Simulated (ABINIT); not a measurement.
## Quasiparticle gap of Ba2SrWO6 (R-3) in ABINIT

Aim: the G0W0 gap of Ba2SrWO6 (R-3) on PBEsol, step by step.

Method: PBEsol and many-body steps on it, plane waves, in ABINIT 10.8.3.

## Step 1: Starting point

It takes space group R-3 (No. 148, trigonal). The conventional cell has a = 6.218 Å, b = 6.218 Å, c = 14.905 Å, α = 90.00°, β = 90.00°, γ = 120.00°. Nearest to Ba lie 12 O at 2.75 to 3.50 Å. Sr has 6 O at 2.46 Å nearest. W has 6 O at 1.97 Å nearest. Nearest to O lie 1 W at 1.97 Å and 1 Sr at 2.46 Å and 4 Ba at 2.75 to 3.50 Å. Farther neighbours and most contacts between anions are not listed.

The cell and positions are those that the Materials Project relaxed with its own functionals (PBE, PBE+U or r2SCAN), kept fixed. Spin-orbit coupling is left out unless a step names it.

## Step 2: Ground state

This step: ABINIT 10.8.3; DFT, PBEsol, plane waves, norm-conserving pseudopotentials.

The ground-state density comes first.

run.abi

```
acell 3*1.0 Angstrom
rprim 
  3.108866162398 1.794904715713 4.968253647208
  -3.108866162398 1.794904715713 4.968253647208
  0.000000000000 -3.589809431492 4.968253647184
ntypat 4
znucl 56 38 74 8
natom 10
typat 1 1 2 3 4 4 4 4 4 4
xred 
  0.746828000000 0.746828000000 0.746828000000
  0.253172000000 0.253172000000 0.253172000000
  0.000000000000 0.000000000000 0.000000000000
  0.500000000000 0.500000000000 0.500000000000
  0.782256000000 0.285898000000 0.660721000000
  0.714102000000 0.339279000000 0.217744000000
  0.285898000000 0.660721000000 0.782256000000
  0.660721000000 0.782256000000 0.285898000000
  0.339279000000 0.217744000000 0.714102000000
  0.217744000000 0.714102000000 0.339279000000
pp_dirpath "pseudos"
pseudos "Ba.upf, Sr.upf, W.upf, O.upf"
ecut 36
ngkpt 4 4 4
nshiftk 1
shiftk 0 0 0
kptopt 1
chksymbreak 0
nband 49
occopt 1
tolvrs 1e-10
nstep 60
prtwf 0
optforces 0
optstress 0
indata_prefix "in"
outdata_prefix "out"
tmpdata_prefix "tmp"
```

Started as:

```sh
> OMP_NUM_THREADS=1 mpirun -n 8 abinit run.abi > log
```

Numbers of over 12 decimals in the logs are rounded to 6 here.

What it wrote:

```text
.Version 10.8.3 of ABINIT. v10.8.2 released Aug 2026.

 Symmetries : space group R-3 (#148); Bravais hR (rhombohedral)
================================================================================
 Values of the parameters that define the memory need of the present run
     intxc =       0    ionmov =       0      iscf =       7    lmnmax =       8
     lnmax =       8     mgfft =      64  mpssoang =       4    mqgrid =    3001
     natom =      10  nloc_mem =       1    nspden =       1   nspinor =       1
    nsppol =       1      nsym =       6    n1xccc =    2501    ntypat =       4
    occopt =       1   xclevel =       2
-    mband =          49        mffmem =           1         mkmem =           2
       mpw =       11602          nfft =      262144          nkpt =          14
================================================================================
  Rough estimation (10% accuracy) of disk space for files :
================================================================================

--------------------------------------------------------------------------------
------------- Echo of variables that govern the present computation ------------
--------------------------------------------------------------------------------
 -outvars: echo values of preprocessed input variables --------
            acell      1.8897261259E+00  1.8897261259E+00  1.8897261259E+00 Bohr

      chksymbreak           0
             ecut      3.60000000E+01 Hartree
-          fftalg         312

              ixc     -116133
              kpt      0.00000000E+00  0.00000000E+00  0.00000000E+00
                       2.50000000E-01  0.00000000E+00  0.00000000E+00
                       5.00000000E-01  0.00000000E+00  0.00000000E+00
                       2.50000000E-01  2.50000000E-01  0.00000000E+00
                       5.00000000E-01  2.50000000E-01  0.00000000E+00
                      -2.50000000E-01  2.50000000E-01  0.00000000E+00
                       2.50000000E-01  5.00000000E-01  0.00000000E+00
                       5.00000000E-01  5.00000000E-01  0.00000000E+00
                       2.50000000E-01  2.50000000E-01  2.50000000E-01
                       5.00000000E-01  2.50000000E-01  2.50000000E-01
                      -2.50000000E-01  2.50000000E-01  2.50000000E-01
[...]
kptrlatt        4    0    0      0    4    0      0    0    4
          kptrlen      4.63320004E+01
P           mkmem           2
            natom          10
            nband          49
            ngfft          64      64      64
             nkpt          14
            nstep          60
             nsym           6
           ntypat           4
              occ      2.000000  2.000000  2.000000  2.000000  2.000000  2.000000
                       2.000000  2.000000  2.000000  2.000000  2.000000  2.000000
                       2.000000  2.000000  2.000000  2.000000  2.000000  2.000000
                       2.000000  2.000000  2.000000  2.000000  2.000000  2.000000
                       2.000000  2.000000  2.000000  2.000000  2.000000  2.000000
                       2.000000  2.000000  2.000000  2.000000  2.000000  2.000000
                       2.000000  2.000000  2.000000  2.000000  0.000000  0.000000
                       0.000000  0.000000  0.000000  0.000000  0.000000  0.000000
                       0.000000
        optforces           0
        optstress           0
            prtwf           0
            rprim      3.1088661624E+00  1.7949047157E+00  4.9682536472E+00
[...]
spgroup         148

           tolvrs      1.00000000E-10

             xred      7.4682800000E-01  7.4682800000E-01  7.4682800000E-01
[...]
znucl       56.00000   38.00000   74.00000    8.00000

================================================================================

 chkinp: Checking input parameters for consistency.

================================================================================
== DATASET  1 ==================================================================
-   mpi_nproc: 8, omp_nthreads: 1 (-1 if OMP is not activated)

--- !DatasetInfo
iteration_state: {dtset: 1, }
dimensions: {natom: 10, nkpt: 14, mband: 49, nsppol: 1, nspinor: 1, nspden: 1, mpw: 11602, }
cutoff_energies: {ecut:  36.0, pawecutdg:  -1.0, }
electrons: {nelect:   8.00000000E+01, charge:   0.00000000E+00, occopt:   1.00000000E+00, tsmear:   1.00000000E-02, }

 Real(R)+Recip(G) space primitive vectors, cartesian coordinates (Bohr,Bohr^-1):
 R(1)=  5.8749056  3.3918783  9.3886387  G(1)=  0.0851078  0.0491370  0.0355039
 R(2)= -5.8749056  3.3918783  9.3886387  G(2)= -0.0851078  0.0491370  0.0355039
 R(3)=  0.0000000 -6.7837567  9.3886387  G(3)=  0.0000000 -0.0982740  0.0355039
 Unit cell volume ucvol=  1.1225225E+03 bohr^3
 Angles (23,13,12)=  6.09550962E+01  6.09550962E+01  6.09550962E+01 degrees

 getcut: wavevector=  0.0000  0.0000  0.0000  ngfft=  64  64  64
         ecut(hartree)=     36.000   => boxcut(ratio)=   2.04613

--- Pseudopotential description ------------------------------------------------
- Ba Generated using ONCVPSP code by D. R. Hamann
- 56.00000  10.00000  180301                  znucl, zion, pspdat
12 -116133 2 -1 1936                          pspcod,pspxc,lmax,lloc,mmax
     nproj     2     2     2     0
[...]
nproj     2     2     1     0
  pspatm : epsatm=    6.22910120
         --- l  ekb(1:nproj) -->
[...]
2   -1.335834
 pspatm: atomic psp has been read  and splines computed

   9.12809224E+03                                ecore*ucvol(ha*bohr**3)
--------------------------------------------------------------------------------

_setup2: Arith. and geom. avg. npw (full set) are   11584.672   11584.661

================================================================================

--- !BeginCycle
iteration_state: {dtset: 1, }
solver: {iscf: 7, nstep: 60, nline: 4, wfoptalg: 0, }
tolerances: {tolvrs: 1.00E-10, }

     iter   Etot(hartree)      deltaE(h)  residm     vres2
 ETOT  1  -264.58094732953    -2.646E+02 1.385E-01 4.440E+03
 ETOT  2  -262.17836062241     2.403E+00 2.582E-02 1.583E+04
 ETOT  3  -265.57890070270    -3.401E+00 1.576E-02 5.912E+02
 ETOT  4  -265.63155306787    -5.265E-02 5.658E-03 1.743E+02
 ETOT  5  -265.65933205265    -2.778E-02 2.554E-03 3.285E+00
 ETOT  6  -265.65942106901    -8.902E-05 2.066E-03 1.913E+00
 ETOT  7  -265.65969641912    -2.754E-04 1.058E-03 1.145E-02
 ETOT  8  -265.65969745996    -1.041E-06 5.811E-04 1.445E-03
 ETOT  9  -265.65969764665    -1.867E-07 6.522E-04 3.646E-04
 ETOT 10  -265.65969769782    -5.117E-08 3.134E-04 3.459E-06
 ETOT 11  -265.65969769809    -2.690E-10 3.751E-04 5.757E-08
 ETOT 12  -265.65969769810    -6.764E-12 2.522E-04 1.503E-09
 ETOT 13  -265.65969769811    -8.470E-12 1.826E-04 7.955E-11

 At SCF step   13       vres2   =  7.95E-11 < tolvrs=  1.00E-10 =>converged.

--- !ResultsGS
iteration_state: {dtset: 1, }
comment   : Summary of ground state results
lattice_vectors:
- [  5.8749056,   3.3918783,   9.3886387, ]
- [ -5.8749056,   3.3918783,   9.3886387, ]
- [  0.0000000,  -6.7837567,   9.3886387, ]
lattice_lengths: [  11.58300,   11.58300,   11.58300, ]
lattice_angles: [ 60.955,  60.955,  60.955, ] # degrees, (23, 13, 12)
lattice_volume:   1.1225225E+03
convergence: {deltae: -8.470E-12, res2:  7.955E-11, residm:  1.826E-04, diffor:  0.000E+00, }
etotal    :  -2.65659698E+02
entropy   :   0.00000000E+00
fermie    :   1.94446995E-01
cartesian_stress_tensor: null
pressure_GPa: null
xred      :
- [  7.4683E-01,   7.4683E-01,   7.4683E-01, Ba]
- [  2.5317E-01,   2.5317E-01,   2.5317E-01, Ba]
- [  0.0000E+00,   0.0000E+00,   0.0000E+00, Sr]
- [  5.0000E-01,   5.0000E-01,   5.0000E-01,  W]
- [  7.8226E-01,   2.8590E-01,   6.6072E-01,  O]
- [  7.1410E-01,   3.3928E-01,   2.1774E-01,  O]
- [  2.8590E-01,   6.6072E-01,   7.8226E-01,  O]
- [  6.6072E-01,   7.8226E-01,   2.8590E-01,  O]
- [  3.3928E-01,   2.1774E-01,   7.1410E-01,  O]
- [  2.1774E-01,   7.1410E-01,   3.3928E-01,  O]
cartesian_forces: null
force_length_stats: {min: null, max: null, mean: null, }

 Integrated electronic density in atomic spheres:
 ------------------------------------------------
 Atom  Sphere_radius  Integrated_density
[...]
================================================================================

 ----iterations are completed or convergence reached----

 Mean square residual over all n,k,spin=   84.295E-08; max=  18.256E-05
 reduced coordinates (array xred) for   10 atoms
[...]
0.714102000000      0.339279000000      0.217744000000
       0.285898000000      0.660721000000      0.782256000000
       0.660721000000      0.782256000000      0.285898000000
       0.339279000000      0.217744000000      0.714102000000
       0.217744000000      0.714102000000      0.339279000000
 rms dE/dt=  0.0000E+00; max dE/dt=  0.0000E+00; dE/dt below (all hartree)
    1       0.000000000000      0.000000000000      0.000000000000
    2       0.000000000000      0.000000000000      0.000000000000
    3       0.000000000000      0.000000000000      0.000000000000
    4       0.000000000000      0.000000000000      0.000000000000
    5       0.000000000000      0.000000000000      0.000000000000
    6       0.000000000000      0.000000000000      0.000000000000
    7       0.000000000000      0.000000000000      0.000000000000
    8       0.000000000000      0.000000000000      0.000000000000
    9       0.000000000000      0.000000000000      0.000000000000
   10       0.000000000000      0.000000000000      0.000000000000

 cartesian coordinates (angstrom) at end:
[...]
6      1.165275     1.109059     6.315271
    7     -1.165275    -1.109059     8.589490
    8     -0.377836     1.563687     8.589490
    9      0.377836    -1.563687     6.315271
   10     -1.543111     0.454628     6.315271
 length scales=  1.889726125908  1.889726125908  1.889726125908 bohr
              =  1.000000000000  1.000000000000  1.000000000000 angstroms
 prteigrs : about to open file out_EIG
 Fermi (or HOMO) energy (hartree) =   0.19445   Average Vxc (hartree)=  -0.38761
 Eigenvalues (hartree) for nkpt=  14  k points:
 kpt#   1, nband= 49, wtk=  0.01563, kpt=  0.0000  0.0000  0.0000 (reduced coord)
  -2.53442   -1.21659   -1.21620   -1.21620   -0.97321   -0.74108   -0.73819   -0.40995
  -0.39290   -0.39290   -0.38959   -0.38959   -0.38640   -0.30442   -0.30105   -0.30105
  -0.20627   -0.20229   -0.20229   -0.19216   -0.19035   -0.19035    0.05429    0.05429
   0.05791    0.07979    0.07979    0.07995    0.13604    0.13762    0.13762    0.16403
   0.16668    0.16668    0.18114    0.18114    0.18451    0.18701    0.18701    0.18819
   0.31051    0.31217    0.31217    0.37545    0.38007    0.38007    0.40651    0.41811
   0.41813
 prteigrs : prtvol=0 or 1, do not print more k-points.

--- !EnergyTerms
iteration_state     : {dtset: 1, }
comment             : Components of total free energy in Hartree
kinetic             :  1.07880805505454E+02
hartree             :  6.05464936483372E+01
xc                  : -6.27616343074534E+01
Ewald energy        : -1.84783412678447E+02
psp_core            :  8.13176806236292E+00
local_psp           : -2.04143306862809E+02
non_local_psp       :  9.46958893444751E+00
total_energy        : -2.65659697698108E+02
total_energy_eV     : -7.22896864405377E+03
band_energy         : -2.15139393486003E+01

== END DATASET(S) ==============================================================
================================================================================

 -outvars: echo values of variables after computation  --------
           etotal     -2.6565969770E+02
            nband          49
             nkpt          14
          spgroup         148
 [... the other variables as echoed above ...]

 Calculation completed.
```

Wall time 1.9 min (8 MPI ranks of Arm Neoverse V2, shared host); peak memory 1.1 GiB; 14 min of CPU time.

This step gave:

* total energy: -7228.9686 eV
* gap: 2.840 eV
* k of the valence top: 0.5, 0.5, 0
* k of the conduction bottom: 0.5, 0.5, 0
* least direct gap: 2.840 eV

The gap is direct, at (0.500, 0.500, 0.000).

## Step 3: Empty states on the mesh, 2×2×2 mesh, 212 bands

The sums over transitions need many empty states on a uniform mesh; this step solves for them.

run.abi, as its differences from that of step 2:

```diff
@@ -23,3 +23,3 @@
 ecut 36
-ngkpt 4 4 4
+ngkpt 2 2 2
 nshiftk 1
@@ -28,9 +28,10 @@
 chksymbreak 0
-nband 49
-occopt 1
-tolvrs 1e-10
+iscf -2
+irdden 1
+istwfk *1
+nband 212
+nbdbuf 18
+tolwfr 1e-09
 nstep 60
-prtwf 0
-optforces 0
-optstress 0
+prtvol 0
 indata_prefix "in"
```

What it wrote:

```text
.Version 10.8.3 of ABINIT. v10.8.2 released Aug 2026.

 Symmetries : space group R-3 (#148); Bravais hR (rhombohedral)
[... echo of the input left out ...]
== DATASET  1 ==================================================================
-   mpi_nproc: 8, omp_nthreads: 1 (-1 if OMP is not activated)
-    --> not optimal distribution: autoparal keyword recommended in input file <--

--- !DatasetInfo
iteration_state: {dtset: 1, }
dimensions: {natom: 10, nkpt: 4, mband: 212, nsppol: 1, nspinor: 1, nspden: 1, mpw: 11612, }
cutoff_energies: {ecut:  36.0, pawecutdg:  -1.0, }
electrons: {nelect:   8.00000000E+01, charge:   0.00000000E+00, occopt:   1.00000000E+00, tsmear:   1.00000000E-02, }

 Real(R)+Recip(G) space primitive vectors, cartesian coordinates (Bohr,Bohr^-1):
 R(1)=  5.8749056  3.3918783  9.3886387  G(1)=  0.0851078  0.0491370  0.0355039
 R(2)= -5.8749056  3.3918783  9.3886387  G(2)= -0.0851078  0.0491370  0.0355039
 R(3)=  0.0000000 -6.7837567  9.3886387  G(3)=  0.0000000 -0.0982740  0.0355039
 Unit cell volume ucvol=  1.1225225E+03 bohr^3
 Angles (23,13,12)=  6.09550962E+01  6.09550962E+01  6.09550962E+01 degrees

 getcut: wavevector=  0.0000  0.0000  0.0000  ngfft=  64  64  64
         ecut(hartree)=     36.000   => boxcut(ratio)=   2.04613

--- Pseudopotential description ------------------------------------------------
- Ba Generated using ONCVPSP code by D. R. Hamann
- 56.00000  10.00000  180301                  znucl, zion, pspdat
12 -116133 2 -1 1936                          pspcod,pspxc,lmax,lloc,mmax
     nproj     2     2     2     0
  pspatm : epsatm=   26.37418133
         --- l  ekb(1:nproj) -->
             0    6.652372    0.677024
             1    5.027722    0.408462
             2    2.543237    0.416854
 pspatm: atomic psp has been read  and splines computed

- Sr Generated using ONCVPSP code by D. R. Hamann
- 38.00000  10.00000  180301                  znucl, zion, pspdat
12 -116133 2 -1 1834                          pspcod,pspxc,lmax,lloc,mmax
     nproj     2     2     2     0
  pspatm : epsatm=   12.46451298
         --- l  ekb(1:nproj) -->
[...]
pspatm: atomic psp has been read  and splines computed

- W Generated using ONCVPSP code by D. R. Hamann
- 74.00000  14.00000  180301                  znucl, zion, pspdat
12 -116133 3 -1 1396                          pspcod,pspxc,lmax,lloc,mmax
     nproj     2     2     2     2
  pspatm : epsatm=   11.51367016
         --- l  ekb(1:nproj) -->
[...]
pspatm: atomic psp has been read  and splines computed

- O Generated using ONCVPSP code by D. R. Hamann
-  8.00000   6.00000  180301                  znucl, zion, pspdat
12 -116133 2 -1 936                           pspcod,pspxc,lmax,lloc,mmax
     nproj     2     2     1     0
  pspatm : epsatm=    6.22910120
         --- l  ekb(1:nproj) -->
[...]
2   -1.335834
[...]
1.19E-04  1.10E-04  2.06E-04  2.08E-04
 -2.5344E+00 -1.2166E+00 -1.2162E+00 -1.2162E+00 -9.7321E-01 -7.4108E-01
 -7.3819E-01 -4.0995E-01 -3.9290E-01 -3.9290E-01 -3.8959E-01 -3.8959E-01
 -3.8640E-01 -3.0442E-01 -3.0105E-01 -3.0105E-01 -2.0627E-01 -2.0229E-01
[...]
2.0369E+00  2.0369E+00  2.0636E+00  2.0636E+00  2.1035E+00  2.1059E+00
  2.1060E+00  2.1083E+00  2.1085E+00  2.1146E+00  2.1334E+00  2.1341E+00
  2.1367E+00  2.1396E+00
 prteigrs : prtvol=0 or 1, do not print more k-points.

--- !ResultsGS
iteration_state: {dtset: 1, }
comment   : Summary of ground state results
lattice_vectors:
- [  5.8749056,   3.3918783,   9.3886387, ]
- [ -5.8749056,   3.3918783,   9.3886387, ]
- [  0.0000000,  -6.7837567,   9.3886387, ]
lattice_lengths: [  11.58300,   11.58300,   11.58300, ]
lattice_angles: [ 60.955,  60.955,  60.955, ] # degrees, (23, 13, 12)
lattice_volume:   1.1225225E+03
convergence: {deltae:  0.000E+00, res2:  0.000E+00, residm:  9.959E-10, diffor:  0.000E+00, }
etotal    :  -2.65659698E+02
entropy   :   0.00000000E+00
fermie    :   1.94446995E-01
cartesian_stress_tensor: null
pressure_GPa: null
xred      :
- [  7.4683E-01,   7.4683E-01,   7.4683E-01, Ba]
- [  2.5317E-01,   2.5317E-01,   2.5317E-01, Ba]
- [  0.0000E+00,   0.0000E+00,   0.0000E+00, Sr]
- [  5.0000E-01,   5.0000E-01,   5.0000E-01,  W]
- [  7.8226E-01,   2.8590E-01,   6.6072E-01,  O]
- [  7.1410E-01,   3.3928E-01,   2.1774E-01,  O]
- [  2.8590E-01,   6.6072E-01,   7.8226E-01,  O]
- [  6.6072E-01,   7.8226E-01,   2.8590E-01,  O]
- [  3.3928E-01,   2.1774E-01,   7.1410E-01,  O]
- [  2.1774E-01,   7.1410E-01,   3.3928E-01,  O]
cartesian_forces: null
force_length_stats: {min: null, max: null, mean: null, }

 Integrated electronic density in atomic spheres:
 ------------------------------------------------
 Atom  Sphere_radius  Integrated_density
[...]
================================================================================

 ----iterations are completed or convergence reached----

 Mean square residual over all n,k,spin=   52.257E-11; max=  99.587E-11
 reduced coordinates (array xred) for   10 atoms
[...]
0.339279000000      0.217744000000      0.714102000000
       0.217744000000      0.714102000000      0.339279000000

 cartesian coordinates (angstrom) at end:
    1      0.000000    -4.929e-11    11.131293
    2     -0.000000    -1.671e-11     3.773468
[...]
10     -1.543111     0.454628     6.315271
 length scales=  1.889726125908  1.889726125908  1.889726125908 bohr
              =  1.000000000000  1.000000000000  1.000000000000 angstroms
 prteigrs : about to open file out_EIG
 Eigenvalues (hartree) for nkpt=   4  k points:
 kpt#   1, nband=212, wtk=  0.12500, kpt=  0.0000  0.0000  0.0000 (reduced coord)
[...]
1.99350    2.00054    2.00500    2.01169    2.01169    2.02672    2.03690    2.03690
   2.06359    2.06359    2.10345    2.10594    2.10599    2.10834    2.10845    2.11456
   2.13344    2.13410    2.13665    2.13955
 prteigrs : prtvol=0 or 1, do not print more k-points.

== END DATASET(S) ==============================================================
================================================================================

 -outvars: echo values of variables after computation  --------
            nband         212
             nkpt           4
          spgroup         148
 [... the other variables as echoed above ...]

 Calculation completed.
```

Run time: 4.7 min. Hardware: 8 MPI ranks; peak memory 0.82 GiB; 34 min of CPU time.

Numbers from this step:

```
gap                                                           : 2.840 eV
k of the valence top                                          : 0.5, 0.5, 0
k of the conduction bottom                                    : 0.5, 0.5, 0
least direct gap                                              : 2.840 eV
k points computed                                             : 4
lowest point of the top converged band, above the valence top : 48.23 eV
```

On this mesh the gap is 2.840 eV.

(Part 1 of 2 ends here.)

[Paths, hosts, dates, memory and timing lines, banners, echoed tables and standing remarks are left out of the program output.]

[Logs are printed without paths, hosts, clocks, repeated set-up lines and the standing remarks that a program may print on its own settings, such as how far it seeks lower states.]

[Runs of the session that timed out or met a known fault of the program may be left out.]

[Hosts, paths, dates, database ids (printed as entryN), source tags and the programs' standing remarks are cut or masked in the printed files.]

[G0W0 gaps are taken among the corrected bands and points alone; a level outside them can change the order at an edge.]

[Where the unnamed code stands beside ABINIT at settings called matched, ABINIT's density can come from a denser mesh and the files from another edition; pairs whose starting gaps differed by over 0.03 eV were left out, so agreement reads better than it is.]
